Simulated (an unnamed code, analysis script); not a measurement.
## Integrating the holding field of LiCoI3

For LiCoI3, rebuild E(M) from the holding fields alone, and find where a free run should settle.

Method: PBEsol with U = 3.5 eV on Co d (ortho-atomic projectors), PAW set soft_1 (files made for PBE), in the unnamed code.

### 1. Starting point

It takes space group P4/mmm (No. 123, tetragonal). The conventional cell has a = 4.138 Å, b = 4.138 Å, c = 4.650 Å, α = 90.00°, β = 90.00°, γ = 90.00°. Li has 12 I at 2.93 to 3.11 Å nearest. Nearest to Co lie 6 I at 2.07 to 2.33 Å. Nearest to I lie 2 Co at 2.33 Å and 4 Li at 2.93 Å and 8 I at 3.11 Å. I has 2 Co at 2.07 Å and 8 I at 2.93 to 3.11 Å and 4 Li at 3.11 Å nearest. Invented: KCrF3 (P4/mmm) with Li for K, I for F, Co for Cr. Farther neighbours and most contacts between anions are not listed.

The cell was made by swapping elements in a known structure type, so the compound is hypothetical in this form.

### 2. One of the runs

input.yaml

```yaml
crystal:
  lattice:
    - [4.137895, 0.0, 0.0]
    - [0.0, 4.137895, 0.0]
    - [0.0, 0.0, 4.650407]
  atoms:
    - { symbol: Li, position: [0.5, 0.5, 0.5] }
    - { symbol: Co, position: [0.0, 0.0, 0.0], spin: 0.136 }
    - { symbol: I, position: [0.0, 0.0, 0.5] }
    - { symbol: I, position: [0.0, 0.5, 0.0] }
    - { symbol: I, position: [0.5, 0.0, 0.0] }
magnetization:
  spin_polarized: true
  initial_magnetization: 0.136
  spin_locking: { lock_magnetization: hard }
kpoints:
  mp_grid: { grid: [9, 9, 8] }
hamiltonian:
  xc: pbesol
  hubbard:
    projectors: ortho-atomic
    sites: [{ species: Co, l: d, u_eff: 3.5 }]
  pseudopotentials: { kind: paw, paw: { folder: soft_1 }, xc_functional: pbe }
scf:
  occupations: { method: fermi_dirac, width: 0.1 }
  max_iter: 120
  convergence: { dr2_threshold: 1.0e-08 }
basis:
  ecutwfc: 420.0
```

Started as:

```
$ dft run input.yaml --threads 1 --pin off --max-ram 2560MiB --backend cpu --events-out ev --progress --plain --runs-dir out
```

Numbers of over 12 decimals in the logs are rounded to 6 here.

Log:

```text
Engine: dft, aarch64-unknown-linux-gnu
Pseudopotentials: kind: paw
Pseudopotential: Li, paw, valence charge 3, recommended cutoff 420 eV (normal), soft_1/Li.paw
Pseudopotential: Co, paw, valence charge 17, recommended cutoff 420 eV (normal), soft_1/Co.paw
Pseudopotential: I, paw, valence charge 17, recommended cutoff 420 eV (normal), soft_1/I.paw
Functional definition: PBEsol
[...]
E_vhub       = -11.084462  (the Hubbard potential's part of the band-sum identity)
  E_paw        = -15698.300350  (= ΣΔE_a)
  E_vpaw       = -1600.959977  (= ΣTr[D̂ρ^β])
  E_aug_tail   = -0.007079  (compensation charges beyond the density's cutoff)
  E_ewald      = -7888.942254
  E_core_change = 1.424827  (= ΣΔE_core)
  E_smearing   = -0.068774  (= −TS)
  E_closure    = 0.000000  (closes the sum)
  Σ components = -27580.641377   (vs F -27580.641377, Δ=0.00e0)
Occupation matrices written to <dir>
[key lines of the parts left out:]
SCF converged after 14 iterations
Magnetization: 0.1360 μB (35.5680 up, 35.4320 down)
Free energy (F): -27580.641377 eV
Fermi energy:    17.554873 (↑ 17.597552, ↓ 17.512194) eV
```

Elapsed: 41 s, on 1 thread of Arm Neoverse V2, shared host; peak memory 0.66 GiB.

### 3. The table

The runs differ in the fixed total moment M alone. Energies count from a run without spin. The field is B = (E_F↑ − E_F↓)/2μB.

| M (μB a cell) | E (meV a cell) | B (T) |
| --- | --- | --- |
| 0.136 | 2.89 | 737 |
| 0.273 | 11.72 | 1489 |
| 0.409 | 26.33 | 2214 |
| 0.545 | 46.45 | 2887 |
| 0.682 | 71.87 | 3521 |
| 0.818 | 102.09 | 4165 |
| 0.955 | 137.94 | 4891 |
| 1.091 | ? | 5686 |
| 1.227 | 227.41 | 6465 |
| 1.364 | 281.61 | 7200 |
| 1.5 | 341.16 | 7937 |

Wanted: E at M = 1.091 μB.

### 4. The relation

Moving δN electrons from the down to the up channel costs (E_F↑ − E_F↓) δN and raises M by 2 μB δN, so dE/dM = (E_F↑ − E_F↓)/2μB = B, and one tesla is 0.05788 meV per μB. Between neighbours the trapezoid rule gives ΔE ≈ ½ (B₁ + B₂) ΔM × 0.05788:

| from M | to M | ΔE by the rule (meV) | ΔE of the runs (meV) |
| --- | --- | --- | --- |
| 0.136 | 0.273 | 8.83 | 8.83 |
| 0.273 | 0.409 | 14.58 | 14.61 |
| 0.409 | 0.545 | 20.08 | 20.12 |
| 0.545 | 0.682 | 25.41 | 25.43 |
| 0.682 | 0.818 | 30.25 | 30.22 |
| 0.818 | 0.955 | 35.91 | 35.84 |
| 0.955 | 1.091 | 41.64 | ? |
| 1.091 | 1.227 | 47.83 | ? |
| 1.227 | 1.364 | 54.18 | 54.20 |
| 1.364 | 1.5 | 59.58 | 59.55 |

So E(1.091) ≈ 137.94 + ½ × (4891 + 5686) × 0.136 × 0.05788 = 179.6 meV.

### 5. Outcome

```
predicted energy : 180 meV
computed energy  : 180 meV
```

In words: The rule predicts 179.6 meV, and the run gave 179.5 meV; the trapezoid rule takes B as linear between the points. The field is positive throughout, so E rises with M over the whole range and no moment in it is held without a field. Only parallel starts were used; spin–orbit coupling and spin fluctuations are left out. Energies are free energies at a smearing of 0.1 eV, and with partly filled levels differences shift, at times strongly, as the smearing goes to zero.

[Logs and program files are shortened in this print: banners, set-up blocks, solver, clock and traceback lines can be left out without a mark of their own.]

[Logs are printed without paths, hosts, clocks, repeated set-up lines and the standing remarks that a program may print on its own settings, such as how far it seeks lower states.]

[Hosts, paths, dates, database ids (printed as entryN), source tags and the programs' standing remarks are cut or masked in the printed files.]
